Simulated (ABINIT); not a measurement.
**Pt (Fm-3m): electron-phonon coupling**

Aim: phonons of metallic Pt (Fm-3m) and how strongly they couple to the electrons.

Calculated with ABINIT 10.8.3; DFT PBE, scalar-relativistic, plane waves, PseudoDojo norm-conserving pseudopotentials.

Most raw output is cut from this account.

**1. Set-up**

It takes space group Fm-3m (No. 225, cubic). The conventional cell has a = 3.922 Å, b = 3.922 Å, c = 3.922 Å, α = 90.00°, β = 90.00°, γ = 90.00°. Pt has 12 Pt at 2.77 Å nearest.

**2. A first look**

A first run with smearing and empty bands tells whether the crystal has a gap, which decides between fixed occupations and smearing later on.

probe.abi reads:

```
# ground state
tolvrs 1.0d-08
prtden 1
prtwf 1

# basis, mesh and filling
ecut 38.0
ngkpt 8 8 8
nshiftk 1
shiftk 0.0 0.0 0.0
istwfk *1
occopt 7
tsmear 0.005
nband 15
nstep 100
diemac 9.0
prtebands 0
prtgsr 0

# cell and atoms
acell 5.240458805 5.240458805 5.240458805
rprim 
    0.0 0.7071067812 0.7071067812
    0.7071067812 0.0 0.7071067812
    0.7071067812 0.7071067812 0.0
ntypat 1
znucl 78
natom 1
typat 1
xred 
    0.0 0.0 0.0
pp_dirpath "./pseudo"
pseudos "Pt.upf"
```

On the command line:

```sh
OMP_NUM_THREADS=1 mpirun -n 16 abinit probe.abi > probe.log
```

Run time: 3.2 s. Hardware: 16 MPI ranks of Arm Neoverse V1, shared host; 43 s of CPU time.

Numbers from this step:

```yaml
volume_per_atom: 15.08 Å³
pressure: 8.086 GPa
gap_on_the_k_mesh: 0 eV
```

No gap opens on this mesh, so smearing is kept; the printed pressure holds the stress of the finite basis too.

**3. Relaxation**

The harmonic expansion needs vanishing forces, and a free crystal bears no stress, so cell and atoms are brought to rest. Stress is more sensitive to the basis than forces are: the last 3 Ha under the cutoff are smoothed with ecutsm, and the cutoff is raised above that of the later runs.

relax.abi reads:

```
# relaxation
ionmov 2
optcell 2
dilatmx 1.08
ntime 40
tolmxf 1.0d-05
tolvrs 1.0d-14
prtwf 0
prtden 0
chksymtnons 0

# basis, mesh and filling
ecut 47.0
ecutsm 3.0
ngkpt 12 12 12
nshiftk 1
shiftk 0.0 0.0 0.0
istwfk *1
occopt 7
tsmear 0.01
nband 15
nstep 100
diemac 1000000.0
prtebands 0
prtgsr 0

# cell and atoms
acell 5.240458805 5.240458805 5.240458805
rprim 
    0.0 0.7071067812 0.7071067812
    0.7071067812 0.0 0.7071067812
    0.7071067812 0.7071067812 0.0
ntypat 1
znucl 78
natom 1
typat 1
xred 
    0.0 0.0 0.0
pp_dirpath "./pseudo"
pseudos "Pt.upf"
```

On the command line:

```sh
OMP_NUM_THREADS=1 mpirun -n 16 abinit relax.abi > relax.log
```

Elapsed: 20 s, on 16 MPI ranks.

Step by step:

```csv
step,energy less that of the first step (eV),largest force (eV/Å),volume (Å³)
1,0.0000,0.0000,15.08
2,-0.0162,0.0000,15.54
3,-0.0166,0.0000,15.63
4,-0.0166,0.0000,15.64
```

```csv
"conventional cell, symmetrised",before,after,change
a (Å),3.922,3.970,+1.2 %
b (Å),3.922,3.970,+1.2 %
c (Å),3.922,3.970,+1.2 %
volume (Å³/atom),15.08,15.64,+3.7 %
```

Final coordinates:

```xyz
1
Lattice="0.0000 1.9848 1.9848 1.9848 0.0000 1.9848 1.9848 1.9848 0.0000" Properties=species:S:1:pos:R:3 pbc="T T T"
Pt    0.0000    0.0000    0.0000
```

This step gave:

* volume per atom: 15.64 Å³
* pressure: 0.001171 GPa

The volume changes by +3.7 % in this run and stands +3.7 % from the first cell.

**4. Ground state**

First-order wavefunctions inherit every error of the ground state, hence the very tight tolvrs. Smearing stays on, as the first look found no gap above 0.3 eV.

gs.abi reads:

```
# ground state
tolvrs 1.0d-16
prtden 1
prtwf 1

# basis, mesh and filling
ecut 38.0
ngkpt 12 12 12
nshiftk 1
shiftk 0.0 0.0 0.0
istwfk *1
occopt 7
tsmear 0.01
nband 15
nstep 100
diemac 1000000.0
prtebands 0
prtgsr 0

# cell and atoms
acell 5.304318594 5.304318594 5.304318594
rprim 
    0.0 0.7071067812 0.7071067812
    0.7071067812 0.0 0.7071067812
    0.7071067812 0.7071067812 0.0
ntypat 1
znucl 78
natom 1
typat 1
xred 
    0.0 0.0 0.0
pp_dirpath "./pseudo"
pseudos "Pt.upf"
```

On the command line:

```sh
OMP_NUM_THREADS=1 mpirun -n 16 abinit gs.abi > gs.log
```

Wall time 5.3 s (16 MPI ranks); 83 s of CPU time.

Read from the output:

- pressure: -0.7809 GPa

The cell stands at -0.78 GPa: the relaxation ran with a smoothed and higher cutoff, and the difference is a stress of the finite basis.

**5. Linear response at Γ**

At q = 0 one unit cell holds all displacements. The response is solved for single atoms along the cell's directions, and symmetry skips those that follow from others. The crystal is treated as a metal, which screens a static field, so no field response is asked.

dfpt_gamma.abi reads:

```

# common to the responses
getwfk_filepath "gso_WFK"
kptopt 2
nqpt 1
qpt 0.0 0.0 0.0
asr 0
chneut 0

# displacements
rfphon 1
rfatpol 1 1
rfdir 1 1 1
tolvrs 1.0d-10
prtwf 0
prtpot 1

# basis, mesh and filling
ecut 38.0
ngkpt 12 12 12
nshiftk 1
shiftk 0.0 0.0 0.0
istwfk *1
occopt 7
tsmear 0.01
nband 15
nstep 100
diemac 1000000.0
prtebands 0
prtgsr 0

# cell and atoms
acell 5.304318594 5.304318594 5.304318594
rprim 
    0.0 0.7071067812 0.7071067812
    0.7071067812 0.0 0.7071067812
    0.7071067812 0.7071067812 0.0
ntypat 1
znucl 78
natom 1
typat 1
xred 
    0.0 0.0 0.0
pp_dirpath "./pseudo"
pseudos "Pt.upf"
```

On the command line:

```sh
OMP_NUM_THREADS=1 mpirun -n 16 abinit dfpt_gamma.abi > dfpt_gamma.log
```

The job ended after 14 s (16 MPI ranks).

With one atom there are acoustic modes alone, which should vanish; they come out at 1.94 cm⁻¹ in size, the error that the sum rule removes later.

**6. Linear response on the mesh**

Linear response treats each wavevector of the 4×4×4 mesh in the unit cell; the first-order potentials are kept for the electron-phonon matrix elements.

dfpt_q.abi reads:

```
ndtset 7

# wavevectors
qpt1 0.25 0.0 0.0
qpt2 0.5 0.0 0.0
qpt3 0.25 0.25 0.0
qpt4 0.5 0.25 0.0
qpt5 -0.25 0.25 0.0
qpt6 0.5 0.5 0.0
qpt7 -0.25 0.5 0.25

# displacements
getwfk_filepath "gso_WFK"
getwfq_filepath "gso_WFK"
kptopt 3
nqpt 1
rfphon 1
rfatpol 1 1
rfdir 1 1 1
tolvrs 1.0d-10
prtwf 0
prtpot 1

# basis, mesh and filling
ecut 38.0
ngkpt 12 12 12
nshiftk 1
shiftk 0.0 0.0 0.0
istwfk *1
occopt 7
tsmear 0.01
nband 15
nstep 100
diemac 1000000.0
prtebands 0
prtgsr 0

# cell and atoms
acell 5.304318594 5.304318594 5.304318594
rprim 
    0.0 0.7071067812 0.7071067812
    0.7071067812 0.0 0.7071067812
    0.7071067812 0.7071067812 0.0
ntypat 1
znucl 78
natom 1
typat 1
xred 
    0.0 0.0 0.0
pp_dirpath "./pseudo"
pseudos "Pt.upf"
```

On the command line:

```sh
OMP_NUM_THREADS=1 mpirun -n 16 abinit dfpt_q.abi > dfpt_q.log
```

Run time: 16 min. Hardware: 16 MPI ranks.

Numbers from this step:

- lowest mode on the q mesh (acoustic ones at the zone centre apart): 51.59 cm⁻¹

Frequencies (cm⁻¹) before the sum rule at the irreducible wavevectors but Γ, which is solved apart; negative means imaginary. Frequencies by wavevector:

```csv
q (fractions),star,mode 1,mode 2,mode 3
0.25 0 0,8,51.59,51.59,126.7
0.5 0 0,4,87.43,87.43,184.3
0.25 0.25 0,6,74.38,74.38,130.3
0.5 0.25 0,24,101.3,107.9,167.2
-0.25 0.25 0,12,72.6,107.2,157.3
0.5 0.5 0,3,120.1,120.1,178.7
-0.25 0.5 0.25,6,102.7,144.5,144.5
```

**7. Dispersion**

anaddb transforms the dynamical matrices to force constants and back along the path; points of the mesh come back as solved, but for the sum rule and, in polar crystals, the LO-TO term at Γ; the rest is interpolation.

anaddb.abi reads:

```
ddb_filepath "all_DDB"
output_file "anaddb.abo"
outdata_prefix "anaddb"
ifcflag 1
ngqpt 4 4 4
nqshft 1
q1shft 0.0 0.0 0.0
asr 1
chneut 0
dipdip 0
dipquad 0
quadquad 0
enunit 0
eivec 0
nph1l 62
qph1l 
    0.0 0.0 0.0 1.0
    0.05 0.0 0.05 1.0
    0.1 0.0 0.1 1.0
    0.15 0.0 0.15 1.0
    0.2 0.0 0.2 1.0
    0.25 0.0 0.25 1.0
    0.3 0.0 0.3 1.0
    0.35 0.0 0.35 1.0
    0.4 0.0 0.4 1.0
    0.45 0.0 0.45 1.0
    0.5 0.0 0.5 1.0
    0.5125 0.025 0.5125 1.0
    0.525 0.05 0.525 1.0
    0.5375 0.075 0.5375 1.0
    0.55 0.1 0.55 1.0
    0.5625 0.125 0.5625 1.0
    0.575 0.15 0.575 1.0
    0.5875 0.175 0.5875 1.0
    0.6 0.2 0.6 1.0
    0.6125 0.225 0.6125 1.0
    0.625 0.25 0.625 1.0
    0.375 0.375 0.75 1.0
    0.3375 0.3375 0.675 1.0
    0.3 0.3 0.6 1.0
    0.2625 0.2625 0.525 1.0
    0.225 0.225 0.45 1.0
    0.1875 0.1875 0.375 1.0
    0.15 0.15 0.3 1.0
    0.1125 0.1125 0.225 1.0
    0.075 0.075 0.15 1.0
    0.0375 0.0375 0.075 1.0
    0.0 0.0 0.0 1.0
    0.05 0.05 0.05 1.0
    0.1 0.1 0.1 1.0
    0.15 0.15 0.15 1.0
    0.2 0.2 0.2 1.0
    0.25 0.25 0.25 1.0
    0.3 0.3 0.3 1.0
    0.35 0.35 0.35 1.0
    0.4 0.4 0.4 1.0
    0.45 0.45 0.45 1.0
    0.5 0.5 0.5 1.0
    0.5 0.475 0.525 1.0
    0.5 0.45 0.55 1.0
    0.5 0.425 0.575 1.0
    0.5 0.4 0.6 1.0
    0.5 0.375 0.625 1.0
    0.5 0.35 0.65 1.0
    0.5 0.325 0.675 1.0
    0.5 0.3 0.7 1.0
    0.5 0.275 0.725 1.0
    0.5 0.25 0.75 1.0
    0.5 0.225 0.725 1.0
    0.5 0.2 0.7 1.0
    0.5 0.175 0.675 1.0
    0.5 0.15 0.65 1.0
    0.5 0.125 0.625 1.0
    0.5 0.1 0.6 1.0
    0.5 0.075 0.575 1.0
    0.5 0.05 0.55 1.0
    0.5 0.025 0.525 1.0
    0.5 0.0 0.5 1.0
```

mrgddb.in reads:

```
all_DDB
merged
8
dfpt_gammao_DDB
dfpt_qo_DS1_DDB
dfpt_qo_DS2_DDB
dfpt_qo_DS3_DDB
dfpt_qo_DS4_DDB
dfpt_qo_DS5_DDB
dfpt_qo_DS6_DDB
dfpt_qo_DS7_DDB
```

On the command line:

```sh
mrgddb < mrgddb.in > mrgddb.log
OMP_NUM_THREADS=1 anaddb anaddb.abi > anaddb.log
```

Run time: 0.57 s. Hardware: 1 thread.

Numbers from this step:

| Quantity | Value |
| --- | --- |
| lowest frequency on the path | 0 cm⁻¹ |

Anaddb. Phonon branches along the path, in cm⁻¹:

```csv
point,branch 1,branch 2,branch 3
Γ,0,0,0
halfway,74,74,130
X,120,120,179
halfway,117,122,173
U,107,133,157
jump to K,107,133,157
halfway,52,78,142
Γ,0,0,0
halfway,52,52,127
L,88,88,184
halfway,93,114,168
W,103,144,144
halfway,112,126,168
X,120,120,179
```

All branches are real along the path.

**8. Sums over the zone**

Sums over the zone need many more wavevectors than were solved, so the interpolation is sampled on a dense mesh.

anaddb.abi reads:

```
ddb_filepath "all_DDB"
output_file "anaddb.abo"
outdata_prefix "anaddb"
ifcflag 1
ngqpt 4 4 4
nqshft 1
q1shft 0.0 0.0 0.0
asr 1
chneut 0
dipdip 0
dipquad 0
quadquad 0
prtdos 2
ng2qpt 20 20 20
dosdeltae 4.5563e-06
ntemper 11
temperinc 100.0
tempermin 0.0
```

On the command line:

```sh
OMP_NUM_THREADS=1 anaddb anaddb.abi > anaddb.log
```

Wall time 0.66 s (1 thread).

Numbers from this step:

- share of modes beyond 3i cm⁻¹ on the dense interpolated mesh: 0
- zero-point energy per atom: 21 meV
- heat capacity at 300 K: 24.28 J/(mol atoms K)
- vibrational entropy at 300 K: 42.30 J/(mol atoms K)

Tetrahedra. Phonon density of states against wavenumber; read off at these points:

```csv
wavenumber (cm⁻¹),phonon density of states (1/cm⁻¹/cell)
0.0,0
10.0,4.1e-4
20.0,0.00186
30.0,0.00342
40.0,0.00555
50.0,0.00789
60.0,0.0109
70.0,0.0152
80.0,0.0223
88.0,0.0409
90.0,0.0400
100.0,0.0381
110.0,0.0260
120.0,0.0223
130.0,0.0163
140.0,0.00802
150.0,0.0158
160.0,0.0391
165.0,0.0431
170.0,0.0230
180.0,0.00493
190.0,0
```

Harmonic thermodynamic functions per atom, summed over the density of states scaled to three modes an atom; melting is ignored. Thermodynamic functions:

```csv
T (K),F_vib (meV/atom),S (J/mol-atom/K),C_V (J/mol-atom/K)
0,21,0,0
50,20.01,6.172,11.64
100,13.83,17.34,19.87
200,-12.74,32.59,23.49
300,-51.86,42.3,24.28
400,-99.51,49.33,24.57
500,-153.6,54.82,24.7
600,-212.8,59.34,24.77
700,-276.3,63.16,24.82
800,-343.6,66.47,24.85
900,-414,69.4,24.87
1000,-487.3,72.02,24.88
```

At 300 K the heat capacity has reached 97 % of the Dulong-Petit value.

**9. Levels on a dense mesh**

The coupling is a sum over pairs of states at the Fermi level and needs a much denser mesh than the density does.

nscf.abi reads:

```
# bands on a dense mesh
iscf -2
getden_filepath "gso_DEN"
tolwfr 1.0d-16
nbdbuf 2
prtwf 1

# basis, mesh and filling
ecut 38.0
ngkpt 36 36 36
nshiftk 1
shiftk 0.0 0.0 0.0
istwfk *1
occopt 7
tsmear 0.01
nband 15
nstep 100
diemac 1000000.0
prtebands 0
prtgsr 0

# cell and atoms
acell 5.304318594 5.304318594 5.304318594
rprim 
    0.0 0.7071067812 0.7071067812
    0.7071067812 0.0 0.7071067812
    0.7071067812 0.7071067812 0.0
ntypat 1
znucl 78
natom 1
typat 1
xred 
    0.0 0.0 0.0
pp_dirpath "./pseudo"
pseudos "Pt.upf"
```

On the command line:

```sh
OMP_NUM_THREADS=1 mpirun -n 16 abinit nscf.abi > nscf.log
```

It took 37 s on 16 MPI ranks.

**10. Coupling on the Fermi surface**

The double-delta sum over the Fermi surface is done by tetrahedra, which need no width.

eph.abi reads:

```
# electron-phonon driver
optdriver 7
eph_task 1
getwfk_filepath "nscfo_WFK"
getddb_filepath "all_DDB"
getdvdb_filepath "all_DVDB"
ddb_ngqpt 4 4 4
eph_intmeth 2
eph_fsewin 0.15
symdynmat 0
dipdip 0
dipquad 0
quadquad 0
ph_ngqpt 12 12 12
ph_nqshift 1
ph_qshift 0.0 0.0 0.0
ph_intmeth 1
ph_smear 3.0 meV
ph_ndivsm 8
ph_nqpath 3
ph_qpath 
    0.0 0.0 0.0
    0.5 0.0 0.5
    0.625 0.25 0.625
prtphdos 0

# basis, mesh and filling
ecut 38.0
ngkpt 36 36 36
nshiftk 1
shiftk 0.0 0.0 0.0
istwfk *1
occopt 7
tsmear 0.01
nband 15
nstep 100
diemac 1000000.0
prtebands 0
prtgsr 0

# cell and atoms
acell 5.304318594 5.304318594 5.304318594
rprim 
    0.0 0.7071067812 0.7071067812
    0.7071067812 0.0 0.7071067812
    0.7071067812 0.7071067812 0.0
ntypat 1
znucl 78
natom 1
typat 1
xred 
    0.0 0.0 0.0
pp_dirpath "./pseudo"
pseudos "Pt.upf"
```

On the command line:

```sh
mrgdv merge all_DVDB dfpt_gammao_POT1 dfpt_qo_DS1_POT1 dfpt_qo_DS1_POT2 dfpt_qo_DS2_POT1 dfpt_qo_DS2_POT2 dfpt_qo_DS3_POT1 dfpt_qo_DS4_POT1 dfpt_qo_DS4_POT2 dfpt_qo_DS4_POT3 dfpt_qo_DS5_POT1 dfpt_qo_DS5_POT3 dfpt_qo_DS6_POT1 dfpt_qo_DS7_POT1 dfpt_qo_DS7_POT2
OMP_NUM_THREADS=1 mpirun -n 16 abinit eph.abi > eph.log
```

Wall time 2.3 min (16 MPI ranks); 36 min of CPU time.

Read from the output:

* electron-phonon coupling constant: 0.5707
* density of states at the Fermi level: 2.209 states/eV/cell
* logarithmic mean frequency weighted by the coupling: 141.7 K

Couplings of single modes at the solved wavevectors; frequencies and widths converted from Hartree. Mode couplings:

```csv
q (fractions),mode,frequency (cm⁻¹),lambda,linewidth (GHz)
0.25 0 0,1,51.6,0.2822,19.4
0.25 0 0,2,51.6,0.2822,19.4
0.25 0 0,3,126.7,0.1407,58.26
0.5 0 0,1,87.5,0.1478,29.16
0.5 0 0,2,87.5,0.1479,29.17
0.5 0 0,3,184.3,0.0412,36.09
0.25 0.25 0,1,74.4,0.1151,16.44
0.25 0.25 0,2,74.4,0.1151,16.44
0.25 0.25 0,3,130.3,0.2016,88.35
0.5 0.25 0,1,101.3,0.106,28.05
0.5 0.25 0,2,107.9,0.1939,58.23
0.5 0.25 0,3,167.2,0.0445,32.1
-0.25 0.25 0,1,72.6,0.4997,68
-0.25 0.25 0,2,107.2,0.241,71.41
-0.25 0.25 0,3,157.3,0.1113,71.04
0.5 0.5 0,1,120.1,0.4968,184.8
0.5 0.5 0,2,120.1,0.4974,185
0.5 0.5 0,3,178.7,0.9167,755.5
-0.25 0.5 0.25,1,102.7,0.3225,87.77
-0.25 0.5 0.25,2,144.5,0.0656,35.34
-0.25 0.5 0.25,3,144.5,0.0656,35.35
```

ω_log is not in the output file: it is worked out here from the mode couplings with the weights of the stars. The run also writes an interpolated α²F; it is smeared by 3 meV, which distorts soft spectra, and is not used here.

λ sums to 0.57 on the q mesh, where the acoustic modes at Γ count as zero; the strongest single coupling, 0.92, is that of mode 3 at q = (0.5 0.5 0) (the Gaussian sums give totals of 0.37 and 0.29), a spike that the Gaussian sums don't show.

**11. Electron-phonon sums**

The same sum with Gaussians of 0.14 eV shows how far λ hangs on the way of summing.

Changes to eph.abi since step 10:

```diff
@@ -7,3 +7,4 @@
 ddb_ngqpt 4 4 4
-eph_intmeth 2
+eph_intmeth 1
+eph_fsmear 0.005
 eph_fsewin 0.15
```

On the command line:

```sh
OMP_NUM_THREADS=1 mpirun -n 16 abinit eph.abi > eph.log
```

Run time: 5.6 min. Hardware: 16 MPI ranks; 89 min of CPU time.

This step gave:

| Property | Result |
| --- | --- |
| electron-phonon coupling constant | 0.37 |
| logarithmic mean frequency weighted by the coupling | 132.4 K |

Couplings of single modes at the solved wavevectors; frequencies and widths converted from Hartree. Mode couplings:

```csv
q (fractions),mode,frequency (cm⁻¹),lambda,linewidth (GHz)
0.25 0 0,1,51.6,0.2178,14.97
0.25 0 0,2,51.6,0.2178,14.97
0.25 0 0,3,126.7,0.0758,31.4
0.5 0 0,1,87.5,0.0993,19.59
0.5 0 0,2,87.5,0.0993,19.59
0.5 0 0,3,184.3,0.0258,22.63
0.25 0.25 0,1,74.4,0.1215,17.35
0.25 0.25 0,2,74.4,0.1215,17.35
0.25 0.25 0,3,130.3,0.1,43.83
0.5 0.25 0,1,101.3,0.0975,25.8
0.5 0.25 0,2,107.9,0.1709,51.33
0.5 0.25 0,3,167.2,0.0356,25.65
-0.25 0.25 0,1,72.6,0.3247,44.17
-0.25 0.25 0,2,107.2,0.1521,45.05
-0.25 0.25 0,3,157.3,0.0592,37.77
0.5 0.5 0,1,120.1,0.1236,45.96
0.5 0.5 0,2,120.1,0.1236,45.96
0.5 0.5 0,3,178.7,0.0531,43.73
-0.25 0.5 0.25,1,102.7,0.2142,58.29
-0.25 0.5 0.25,2,144.5,0.0602,32.41
-0.25 0.5 0.25,3,144.5,0.0602,32.41
```

ω_log is not in the output file: it is worked out here from the mode couplings with the weights of the stars. The run also writes an interpolated α²F; it is smeared by 3 meV, which distorts soft spectra, and is not used here.

λ sums to 0.37 on the q mesh, where the acoustic modes at Γ count as zero, against 0.57 by tetrahedra; the strongest single coupling, 0.32, is that of mode 1 at q = (-0.25 0.25 0).

**12. Coupling on the Fermi surface**

The same sum with Gaussians of 0.27 eV shows how far λ hangs on the way of summing.

Changes to eph.abi since step 11:

```diff
@@ -8,3 +8,3 @@
 eph_intmeth 1
-eph_fsmear 0.005
+eph_fsmear 0.01
 eph_fsewin 0.15
```

The job ended after 5.6 min (16 MPI ranks).

Read from the output:

| Property | Result |
| --- | --- |
| electron-phonon coupling constant | 0.2871 |
| logarithmic mean frequency weighted by the coupling | 133.5 K |

Couplings of single modes at the solved wavevectors; frequencies and widths converted from Hartree. Mode couplings:

```csv
q (fractions),mode,frequency (cm⁻¹),lambda,linewidth (GHz)
0.25 0 0,1,51.6,0.1692,11.63
0.25 0 0,2,51.6,0.1692,11.63
0.25 0 0,3,126.7,0.0546,22.6
0.5 0 0,1,87.5,0.0712,14.05
0.5 0 0,2,87.5,0.0712,14.05
0.5 0 0,3,184.3,0.0185,16.2
0.25 0.25 0,1,74.4,0.1051,15.01
0.25 0.25 0,2,74.4,0.1051,15.01
0.25 0.25 0,3,130.3,0.0721,31.59
0.5 0.25 0,1,101.3,0.0822,21.75
0.5 0.25 0,2,107.9,0.1466,44.05
0.5 0.25 0,3,167.2,0.0305,22.01
-0.25 0.25 0,1,72.6,0.2118,28.81
-0.25 0.25 0,2,107.2,0.1006,29.8
-0.25 0.25 0,3,157.3,0.0407,25.95
0.5 0.5 0,1,120.1,0.0833,31
0.5 0.5 0,2,120.1,0.0833,31
0.5 0.5 0,3,178.7,0.0364,30
-0.25 0.5 0.25,1,102.7,0.1866,50.8
-0.25 0.5 0.25,2,144.5,0.0585,31.48
-0.25 0.5 0.25,3,144.5,0.0585,31.48
```

ω_log is not in the output file: it is worked out here from the mode couplings with the weights of the stars. The run also writes an interpolated α²F; it is smeared by 3 meV, which distorts soft spectra, and is not used here.

λ sums to 0.29 on the q mesh, where the acoustic modes at Γ count as zero, against 0.57 by tetrahedra; the strongest single coupling, 0.21, is that of mode 1 at q = (-0.25 0.25 0).

**13. The ways of summing compared**

On a dense enough mesh, tetrahedra and narrow Gaussians give the same coupling.

λ by way of summing:

```csv
Fermi-surface sums,lambda (q mesh),ω_log (K),CPU time (s)
tetrahedra,0.5707,141.7,2182
Gaussian 0.005 Ha,0.37,132.4,5366
Gaussian 0.01 Ha,0.2871,133.5,5343
```

An estimate of Tc was made after this but is left out: it hangs exponentially on λ, which these sums or this cell don't settle.

On the q mesh λ spans 0.29 to 0.57, so the value hangs on the way of summing and is not settled.

**14. Outcome**

| Property | Result |
| --- | --- |
| space group after relaxation | Fm-3m |
| volume per atom | 15.6 Å³ |
| q mesh | 4×4×4 |
| lowest mode on the q mesh (acoustic ones at the zone centre apart) | 51.6 cm⁻¹ |
| zero-point energy per atom | 21 meV |
| heat capacity at 300 K | 24.3 J/(mol atoms K) |
| vibrational entropy at 300 K | 42.3 J/(mol atoms K) |
| electron-phonon coupling constant | 0.571 |
| logarithmic mean frequency weighted by the coupling | 141.7 K |
| density of states at the Fermi level | 2.21 states/eV/cell |
| imaginary modes on the q mesh | none |

**Reading.** These meshes don't fix the electron-phonon coupling of Pt (Fm-3m): λ on the q mesh runs from 0.29 to 0.57 with the way of summing. Pt (Fm-3m) is dynamically stable on the 4×4×4 mesh; its spectrum reaches 184 cm⁻¹. The base run prints -0.78 GPa, mostly the error of a finite basis; the relaxation, with a smoothed and higher cutoff, had brought the cell to rest. These are harmonic frequencies at zero temperature: anharmonic shifts and linewidths and thermal expansion are left out. Spin-orbit coupling is left out, which can matter for the heavy elements here. In a metal the frequencies hang on the k mesh and the smearing, most of all near Kohn anomalies.

[Host names and launcher messages were left out of these logs when they were recorded.]

[Logs are printed without paths, hosts, clocks, repeated set-up lines and the standing remarks that a program may print on its own settings, such as how far it seeks lower states.]

[Hosts, paths, dates, database ids (printed as entryN), source tags and the programs' standing remarks are cut or masked in the printed files.]
